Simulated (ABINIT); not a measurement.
# BN (P6_3/mmc): a self-consistent loop beyond G0W0, cycle by cycle, part 2 of 3

Aim: iterate the self-energy on BN (P6_3/mmc) and follow the gap from cycle to cycle.

ABINIT 10.8.3; PBE and many-body steps on it, plane waves. Known limits of the many-body steps: not at the basis limit; coarse k mesh.

So far. Step 4 (G0W0): The gap on the mesh goes from 4.31 eV to 5.62 eV, a correction of +1.30 eV. Step 5 (evGW0, cycle 1): Against G0W0 in ABINIT (6×6×2 mesh, 102 bands, screening to 163.3 eV, Godby-Needs plasmon pole), the gap moves by +0.288 eV. This first cycle still uses the starting levels; it takes the full correction, at all points of the mesh, and its linearised value is 5.618 eV.

### 6. evGW0, cycle 2

Level of this step: evGW0 on PBE, plane waves, norm-conserving pseudopotentials (ABINIT).

The corrected levels of the last cycle go back in.

run.abi

```
acell 3*1.0 Angstrom
rprim 
  2.503989999987 0.000000000003 0.000000000000
  -1.251994999996 2.168518950810 0.000000000000
  0.000000000000 0.000000000000 6.661200000000
ntypat 2
znucl 5 7
natom 4
typat 1 1 2 2
xred 
  0.333333333333 0.666666666667 0.250000000000
  0.666666666667 0.333333333333 0.750000000000
  0.333333333333 0.666666666667 0.750000000000
  0.666666666667 0.333333333333 0.250000000000
pp_dirpath "pseudos"
pseudos "B.upf, N.upf"
ecut 36
ngkpt 6 6 2
nshiftk 1
shiftk 0 0 0
kptopt 1
chksymbreak 0
istwfk *1
occopt 1
irdwfk 1
optdriver 4
nband 102
gwcalctyp 10
ecutsigx 36
symsigma 1
nkptgw 14
kptgw 
  0.0000000000 0.0000000000 0.0000000000
  0.1666666667 0.0000000000 0.0000000000
  0.3333333333 0.0000000000 0.0000000000
  0.5000000000 0.0000000000 0.0000000000
  0.1666666667 0.1666666667 0.0000000000
  0.3333333333 0.1666666667 0.0000000000
  0.3333333333 0.3333333333 0.0000000000
  0.0000000000 0.0000000000 0.5000000000
  0.1666666667 0.0000000000 0.5000000000
  0.3333333333 0.0000000000 0.5000000000
  0.5000000000 0.0000000000 0.5000000000
  0.1666666667 0.1666666667 0.5000000000
  0.3333333333 0.1666666667 0.5000000000
  0.3333333333 0.3333333333 0.5000000000
bdgw 
  1 14
  1 14
  1 14
  1 14
  1 14
  1 14
  1 14
  1 14
  1 14
  1 14
  1 14
  1 14
  1 14
  1 14
ecuteps 6
irdscr 1
ppmodel 1
irdqps 1
indata_prefix "in"
outdata_prefix "out"
tmpdata_prefix "tmp"
```

On the command line:

```
$ OMP_NUM_THREADS=1 mpirun -n 8 abinit run.abi > log
```

What it wrote:

```text
.Version 10.8.3 of ABINIT. v10.8.2 released Aug 2026.

 Symmetries : space group P6_3/m m c (#194); Bravais hP (primitive hexag.)
[... echo of the input left out ...]
== DATASET  1 ==================================================================
-   mpi_nproc: 8, omp_nthreads: 1 (-1 if OMP is not activated)

--- !DatasetInfo
iteration_state: {dtset: 1, }
dimensions: {natom: 4, nkpt: 14, mband: 102, nsppol: 1, nspinor: 1, nspden: 1, mpw: 2542, }
cutoff_energies: {ecut:  36.0, pawecutdg:  -1.0, }
[...]
.  kptgw no:  3; Maximum DeltaE = (  -0.148   0.001) for band index: 11
[...]
.  kptgw no: 13; Maximum DeltaE = (   0.114   0.011) for band index:  2
.  kptgw no: 14; Maximum DeltaE = (  -0.153  -0.002) for band index: 13

== END DATASET(S) ==============================================================
================================================================================

 -outvars: echo values of variables after computation  --------
           etotal      0.0000000000E+00
            nband         102
             nkpt          14
          spgroup         194
 [... the other variables as echoed above ...]

 Calculation completed.
```

It took 2.7 min on 8 MPI ranks of Arm Neoverse V1, shared host; peak memory 2.1 GiB; 22 min of CPU time.

This step gave:

```
quasiparticle gap on the mesh                         : 5.833 eV
gap of the density functional on the mesh             : 4.314 eV
k of the valence top                                  : 0.3333, 0.3333, 0.5
k of the conduction bottom                            : 0.5, 0, 0
least direct quasiparticle gap on the computed points : 6.324 eV
```

Against the cycle before, the gap moves by −0.073 eV.

### 7. evGW0, cycle 3

run.abi is that of step 6.

What it wrote:

```text
.Version 10.8.3 of ABINIT. v10.8.2 released Aug 2026.

 Symmetries : space group P6_3/m m c (#194); Bravais hP (primitive hexag.)
[... echo of the input left out ...]
== DATASET  1 ==================================================================
-   mpi_nproc: 8, omp_nthreads: 1 (-1 if OMP is not activated)

--- !DatasetInfo
iteration_state: {dtset: 1, }
dimensions: {natom: 4, nkpt: 14, mband: 102, nsppol: 1, nspinor: 1, nspden: 1, mpw: 2542, }
cutoff_energies: {ecut:  36.0, pawecutdg:  -1.0, }
[...]
.  kptgw no:  3; Maximum DeltaE = (   0.019   0.001) for band index: 11
[...]
.  kptgw no: 13; Maximum DeltaE = (   0.004   0.015) for band index:  3
.  kptgw no: 14; Maximum DeltaE = (   0.010  -0.029) for band index: 13

== END DATASET(S) ==============================================================
================================================================================

 -outvars: echo values of variables after computation  --------
           etotal      0.0000000000E+00
            nband         102
             nkpt          14
          spgroup         194
 [... the other variables as echoed above ...]

 Calculation completed.
```

It took 2.7 min on 8 MPI ranks; peak memory 2.1 GiB.

This step gave:

```
quasiparticle gap on the mesh                         : 5.83 eV
gap of the density functional on the mesh             : 4.314 eV
k of the valence top                                  : 0.3333, 0.3333, 0.5
k of the conduction bottom                            : 0.5, 0, 0
least direct quasiparticle gap on the computed points : 6.324 eV
```

Against the cycle before, the gap moves by −0.003 eV.

### 8. Screening, 6×6×2 mesh, 102 bands, screening to 163.3 eV

This step: RPA screening on PBE, plane waves, norm-conserving pseudopotentials.

run.abi

```
acell 3*1.0 Angstrom
rprim 
  2.503989999987 0.000000000003 0.000000000000
  -1.251994999996 2.168518950810 0.000000000000
  0.000000000000 0.000000000000 6.661200000000
ntypat 2
znucl 5 7
natom 4
typat 1 1 2 2
xred 
  0.333333333333 0.666666666667 0.250000000000
  0.666666666667 0.333333333333 0.750000000000
  0.333333333333 0.666666666667 0.750000000000
  0.666666666667 0.333333333333 0.250000000000
pp_dirpath "pseudos"
pseudos "B.upf, N.upf"
ecut 36
ngkpt 6 6 2
nshiftk 1
shiftk 0 0 0
kptopt 1
chksymbreak 0
istwfk *1
occopt 1
irdwfk 1
optdriver 3
nband 102
ecuteps 6
inclvkb 2
awtr 1
symchi 1
gwcalctyp 10
mbpt_sciss 1.855 eV
nqptdm 1
qptdm 
  0 0 0
indata_prefix "in"
outdata_prefix "out"
tmpdata_prefix "tmp"
```

What it wrote:

```text
.Version 10.8.3 of ABINIT. v10.8.2 released Aug 2026.

 Symmetries : space group P6_3/m m c (#194); Bravais hP (primitive hexag.)
[... echo of the input left out ...]
== DATASET  1 ==================================================================
-   mpi_nproc: 8, omp_nthreads: 1 (-1 if OMP is not activated)

--- !DatasetInfo
iteration_state: {dtset: 1, }
dimensions: {natom: 4, nkpt: 14, mband: 102, nsppol: 1, nspinor: 1, nspden: 1, mpw: 2542, }
cutoff_energies: {ecut:  36.0, pawecutdg:  -1.0, }
electrons: {nelect:   1.60000000E+01, charge:   0.00000000E+00, occopt:   1.00000000E+00, tsmear:   1.00000000E-02, }

 SCREENING: Calculation of the susceptibility and dielectric matrices

 Based on a program developped by R.W. Godby, V. Olevano, G. Onida, and L. Reining.
 Incorporated in ABINIT by V. Olevano, G.-M. Rignanese, and M. Torrent.
.Using double precision arithmetic ; gwpc =  8

[... cell and pseudopotentials left out ...]
--------------------------------------------------------------------------------

 ==== K-mesh for the wavefunctions ====
 Number of points in the irreducible wedge :    14
[... list of points left out ...]
 Together with 24 symmetry operations and time-reversal symmetry
 yields    72 points in the full Brillouin Zone.

 ==== Q-mesh for the screening function ====
 Number of points in the irreducible wedge :    14
[... list of points left out ...]
 Together with 24 symmetry operations and time-reversal symmetry
 yields    72 points in the full Brillouin Zone.

 setmesh: FFT mesh size selected  =    15x   15x   48
          total number of points  =        10800

 vcoul_init : cutoff-mode = AUXILIARY_FUNCTION
 q-points for optical limit:   1
     1)      0.000010    0.000020    0.000030

 Dielectric matrix will be calculated only for some
 selected q points provided by the user through the input variables
 nqptdm and qptdm

- screening: taking advantage of time-reversal symmetry
- Maximum band index for partially occupied states nbvw = 8
- Remaining bands to be divided among processors   nbcw = 94
- Number of bands treated by each node ~11

 rdqps: reading QP wavefunctions of the previous step
        looking for file in_QPS
 file not found, 1st iteration initialized with KS eigenelements

 screening : performing a first self-consistency
 update of the energies in W by a scissor operator
 applying a scissor operator of [eV] :   1.855

 Number of electrons calculated from density =   16.0000; Expected =   16.0000
 average of density, n =  0.065550
 r_s =    1.5386
 omega_plasma =   24.6969 [eV]

 calculating chi0 at frequencies [eV] :
  1    0.000000E+00    0.000000E+00
  2    0.000000E+00    2.469694E+01

--------------------------------------------------------------------------------
  q-point number  1        q = ( 0.000000, 0.000000, 0.000000) [r.l.u.]
--------------------------------------------------------------------------------
[... chi0 elements left out ...]
 For q-point:  0.000010 0.000020 0.000030
  dielectric constant =   3.6546
  dielectric constant without local fields =   3.8989

  Average fulfillment of the sum rule on Im[epsilon] for q-point    1 :     90.13  [%]
[... wings left out ...]
== END DATASET(S) ==============================================================
================================================================================

 -outvars: echo values of variables after computation  --------
           etotal      0.0000000000E+00
            nband         102
             nkpt          14
          spgroup         194
 [... the other variables as echoed above ...]

 Calculation completed.
```

It took 3.7 s on 8 MPI ranks; peak memory 0.87 GiB; 29 s of CPU time.

This step gave:

- ε∞ with local fields, on this mesh, along the program's q direction: 3.655
- the same without local fields: 3.899
- plasma frequency: 24.70 eV
- plane waves in the screening matrix: 187

This screening uses the functional's bands under a rigid shift, the mean opening of the cycle before.

### 9. Screening, 6×6×2 mesh, 102 bands, screening to 163.3 eV

This step: RPA screening on PBE from quasiparticle energies, plane waves, norm-conserving pseudopotentials.

run.abi, as its differences from that of step 8:

```diff
@@ -31,7 +31,19 @@
 symchi 1
+irdqps 1
 gwcalctyp 10
-mbpt_sciss 1.855 eV
-nqptdm 1
+nqptdm 13
 qptdm 
-  0 0 0
+  0.1666666667 0.0000000000 0.0000000000
+  0.3333333333 0.0000000000 0.0000000000
+  0.5000000000 0.0000000000 0.0000000000
+  0.1666666667 0.1666666667 0.0000000000
+  0.3333333333 0.1666666667 0.0000000000
+  0.3333333333 0.3333333333 0.0000000000
+  0.0000000000 0.0000000000 0.5000000000
+  0.1666666667 0.0000000000 0.5000000000
+  0.3333333333 0.0000000000 0.5000000000
+  0.5000000000 0.0000000000 0.5000000000
+  0.1666666667 0.1666666667 0.5000000000
+  0.3333333333 0.1666666667 0.5000000000
+  0.3333333333 0.3333333333 0.5000000000
 indata_prefix "in"
```

mrgscr.stdin

```
2
merged
q0_SCR
out_SCR
1
```

On the command line:

```
$ OMP_NUM_THREADS=1 mpirun -n 8 abinit run.abi > log; mrgscr < mrgscr.stdin
```

What it wrote:

```text
.Version 10.8.3 of ABINIT. v10.8.2 released Aug 2026.

 Symmetries : space group P6_3/m m c (#194); Bravais hP (primitive hexag.)
[... echo of the input left out ...]
== DATASET  1 ==================================================================
-   mpi_nproc: 8, omp_nthreads: 1 (-1 if OMP is not activated)

--- !DatasetInfo
iteration_state: {dtset: 1, }
dimensions: {natom: 4, nkpt: 14, mband: 102, nsppol: 1, nspinor: 1, nspden: 1, mpw: 2542, }
cutoff_energies: {ecut:  36.0, pawecutdg:  -1.0, }
[...]
q-point number  1        q = ( 0.166667, 0.000000, 0.000000) [r.l.u.]
--------------------------------------------------------------------------------
[... chi0 elements left out ...]
  Average fulfillment of the sum rule on Im[epsilon] for q-point    2 :    100.01  [%]

--------------------------------------------------------------------------------
  q-point number  2        q = ( 0.333333, 0.000000, 0.000000) [r.l.u.]
--------------------------------------------------------------------------------
[... chi0 elements left out ...]
  Average fulfillment of the sum rule on Im[epsilon] for q-point    3 :     91.89  [%]

 [... 11 further q-points ...]
```

Run time: 14 s. Hardware: 8 MPI ranks; peak memory 0.96 GiB; 1.8 min of CPU time.

This step gave:

- plasma frequency: 24.70 eV
- plane waves in the screening matrix: 187

This screening reads the quasiparticle levels of the cycle before.

### 10. evGW, cycle 1

This step: evGW on PBE, plane waves, norm-conserving pseudopotentials.

run.abi, as its differences from that of step 9:

```diff
@@ -25,12 +25,10 @@
 irdwfk 1
-optdriver 3
+optdriver 4
 nband 102
-ecuteps 6
-inclvkb 2
-awtr 1
-symchi 1
-irdqps 1
 gwcalctyp 10
-nqptdm 13
-qptdm 
+ecutsigx 36
+symsigma 1
+nkptgw 14
+kptgw 
+  0.0000000000 0.0000000000 0.0000000000
   0.1666666667 0.0000000000 0.0000000000
@@ -48,2 +46,21 @@
   0.3333333333 0.3333333333 0.5000000000
+bdgw 
+  1 14
+  1 14
+  1 14
+  1 14
+  1 14
+  1 14
+  1 14
+  1 14
+  1 14
+  1 14
+  1 14
+  1 14
+  1 14
+  1 14
+ecuteps 6
+irdscr 1
+ppmodel 1
+irdqps 1
 indata_prefix "in"
```

On the command line:

```
$ OMP_NUM_THREADS=1 mpirun -n 8 abinit run.abi > log
```

What it wrote:

```text
.Version 10.8.3 of ABINIT. v10.8.2 released Aug 2026.

 Symmetries : space group P6_3/m m c (#194); Bravais hP (primitive hexag.)
[... echo of the input left out ...]
== DATASET  1 ==================================================================
-   mpi_nproc: 8, omp_nthreads: 1 (-1 if OMP is not activated)

--- !DatasetInfo
iteration_state: {dtset: 1, }
dimensions: {natom: 4, nkpt: 14, mband: 102, nsppol: 1, nspinor: 1, nspden: 1, mpw: 2542, }
cutoff_energies: {ecut:  36.0, pawecutdg:  -1.0, }
[...]
.  kptgw no:  3; Maximum DeltaE = (  -0.440  -0.021) for band index:  2
[...]
.  kptgw no: 13; Maximum DeltaE = (  -0.498   0.011) for band index:  1
.  kptgw no: 14; Maximum DeltaE = (  -0.495   0.013) for band index:  1

== END DATASET(S) ==============================================================
================================================================================

 -outvars: echo values of variables after computation  --------
           etotal      0.0000000000E+00
            nband         102
             nkpt          14
          spgroup         194
 [... the other variables as echoed above ...]

 Calculation completed.
```

It took 2.7 min on 8 MPI ranks; peak memory 2.1 GiB.

This step gave:

| Property | Result |
| --- | --- |
| quasiparticle gap on the mesh | 6.224 eV |
| gap of the density functional on the mesh | 4.314 eV |
| k of the valence top | 0.3333, 0.3333, 0.5 |
| k of the conduction bottom | 0.5, 0, 0 |
| least direct quasiparticle gap on the computed points | 6.734 eV |

Against G0W0 in ABINIT (6×6×2 mesh, 102 bands, screening to 163.3 eV, Godby-Needs plasmon pole), the gap moves by +0.606 eV.

### 11. Screening, 6×6×2 mesh, 102 bands, screening to 163.3 eV

This step: RPA screening on PBE, plane waves, norm-conserving pseudopotentials.

run.abi

```
acell 3*1.0 Angstrom
rprim 
  2.503989999987 0.000000000003 0.000000000000
  -1.251994999996 2.168518950810 0.000000000000
  0.000000000000 0.000000000000 6.661200000000
ntypat 2
znucl 5 7
natom 4
typat 1 1 2 2
xred 
  0.333333333333 0.666666666667 0.250000000000
  0.666666666667 0.333333333333 0.750000000000
  0.333333333333 0.666666666667 0.750000000000
  0.666666666667 0.333333333333 0.250000000000
pp_dirpath "pseudos"
pseudos "B.upf, N.upf"
ecut 36
ngkpt 6 6 2
nshiftk 1
shiftk 0 0 0
kptopt 1
chksymbreak 0
istwfk *1
occopt 1
irdwfk 1
optdriver 3
nband 102
ecuteps 6
inclvkb 2
awtr 1
symchi 1
gwcalctyp 10
mbpt_sciss 2.285 eV
nqptdm 1
qptdm 
  0 0 0
indata_prefix "in"
outdata_prefix "out"
tmpdata_prefix "tmp"
```

What it wrote:

```text
.Version 10.8.3 of ABINIT. v10.8.2 released Aug 2026.

 Symmetries : space group P6_3/m m c (#194); Bravais hP (primitive hexag.)
[... echo of the input left out ...]
== DATASET  1 ==================================================================
-   mpi_nproc: 8, omp_nthreads: 1 (-1 if OMP is not activated)

--- !DatasetInfo
iteration_state: {dtset: 1, }
dimensions: {natom: 4, nkpt: 14, mband: 102, nsppol: 1, nspinor: 1, nspden: 1, mpw: 2542, }
cutoff_energies: {ecut:  36.0, pawecutdg:  -1.0, }
[...]
[... chi0 elements left out ...]
 For q-point:  0.000010 0.000020 0.000030
  dielectric constant =   3.5537
  dielectric constant without local fields =   3.7850

  Average fulfillment of the sum rule on Im[epsilon] for q-point    1 :     91.32  [%]
[... wings left out ...]
== END DATASET(S) ==============================================================
================================================================================

 -outvars: echo values of variables after computation  --------
           etotal      0.0000000000E+00
            nband         102
             nkpt          14
          spgroup         194
 [... the other variables as echoed above ...]

 Calculation completed.
```

Elapsed: 3.7 s, on 8 MPI ranks; peak memory 0.87 GiB; 29 s of CPU time.

This step gave:

| Item | Value |
| --- | --- |
| ε∞ with local fields, on this mesh, along the program's q direction | 3.554 |
| the same without local fields | 3.785 |
| plasma frequency | 24.70 eV |
| plane waves in the screening matrix | 187 |

This screening uses the functional's bands under a rigid shift, the mean opening of the cycle before.

### 12. Screening, 6×6×2 mesh, 102 bands, screening to 163.3 eV

This step: RPA screening on PBE from quasiparticle energies, plane waves, norm-conserving pseudopotentials.

run.abi, as its differences from that of step 11:

```diff
@@ -31,7 +31,19 @@
 symchi 1
+irdqps 1
 gwcalctyp 10
-mbpt_sciss 2.285 eV
-nqptdm 1
+nqptdm 13
 qptdm 
-  0 0 0
+  0.1666666667 0.0000000000 0.0000000000
+  0.3333333333 0.0000000000 0.0000000000
+  0.5000000000 0.0000000000 0.0000000000
+  0.1666666667 0.1666666667 0.0000000000
+  0.3333333333 0.1666666667 0.0000000000
+  0.3333333333 0.3333333333 0.0000000000
+  0.0000000000 0.0000000000 0.5000000000
+  0.1666666667 0.0000000000 0.5000000000
+  0.3333333333 0.0000000000 0.5000000000
+  0.5000000000 0.0000000000 0.5000000000
+  0.1666666667 0.1666666667 0.5000000000
+  0.3333333333 0.1666666667 0.5000000000
+  0.3333333333 0.3333333333 0.5000000000
 indata_prefix "in"
```

mrgscr.stdin is that of step 9.

On the command line:

```
$ OMP_NUM_THREADS=1 mpirun -n 8 abinit run.abi > log; mrgscr < mrgscr.stdin
```

What it wrote:

```text
.Version 10.8.3 of ABINIT. v10.8.2 released Aug 2026.

 Symmetries : space group P6_3/m m c (#194); Bravais hP (primitive hexag.)
[... echo of the input left out ...]
== DATASET  1 ==================================================================
-   mpi_nproc: 8, omp_nthreads: 1 (-1 if OMP is not activated)

--- !DatasetInfo
iteration_state: {dtset: 1, }
dimensions: {natom: 4, nkpt: 14, mband: 102, nsppol: 1, nspinor: 1, nspden: 1, mpw: 2542, }
cutoff_energies: {ecut:  36.0, pawecutdg:  -1.0, }
[...]
q-point number  1        q = ( 0.166667, 0.000000, 0.000000) [r.l.u.]
--------------------------------------------------------------------------------
[... chi0 elements left out ...]
  Average fulfillment of the sum rule on Im[epsilon] for q-point    2 :    101.93  [%]

--------------------------------------------------------------------------------
  q-point number  2        q = ( 0.333333, 0.000000, 0.000000) [r.l.u.]
--------------------------------------------------------------------------------
[... chi0 elements left out ...]
  Average fulfillment of the sum rule on Im[epsilon] for q-point    3 :     93.15  [%]

 [... 11 further q-points ...]
```

The job ended after 14 s (8 MPI ranks; peak memory 0.96 GiB; 1.8 min of CPU time).

This step gave:

```yaml
plasma_frequency: 24.70 eV
plane_waves_in_the_screening_matrix: 187
```

This screening reads the quasiparticle levels of the cycle before.

[end of part 2 of 3]

[Paths, hosts, dates, memory and timing lines, banners, echoed tables and standing remarks are left out of the program output.]

[Logs are printed without paths, hosts, clocks, repeated set-up lines and the standing remarks that a program may print on its own settings, such as how far it seeks lower states.]

[Runs of the session that timed out or met a known fault of the program may be left out.]

[Hosts, paths, dates, database ids (printed as entryN), source tags and the programs' standing remarks are cut or masked in the printed files.]

[G0W0 gaps are taken among the corrected bands and points alone; a level outside them can change the order at an edge.]

[Where the unnamed code stands beside ABINIT at settings called matched, ABINIT's density can come from a denser mesh and the files from another edition; pairs whose starting gaps differed by over 0.03 eV were left out, so agreement reads better than it is.]
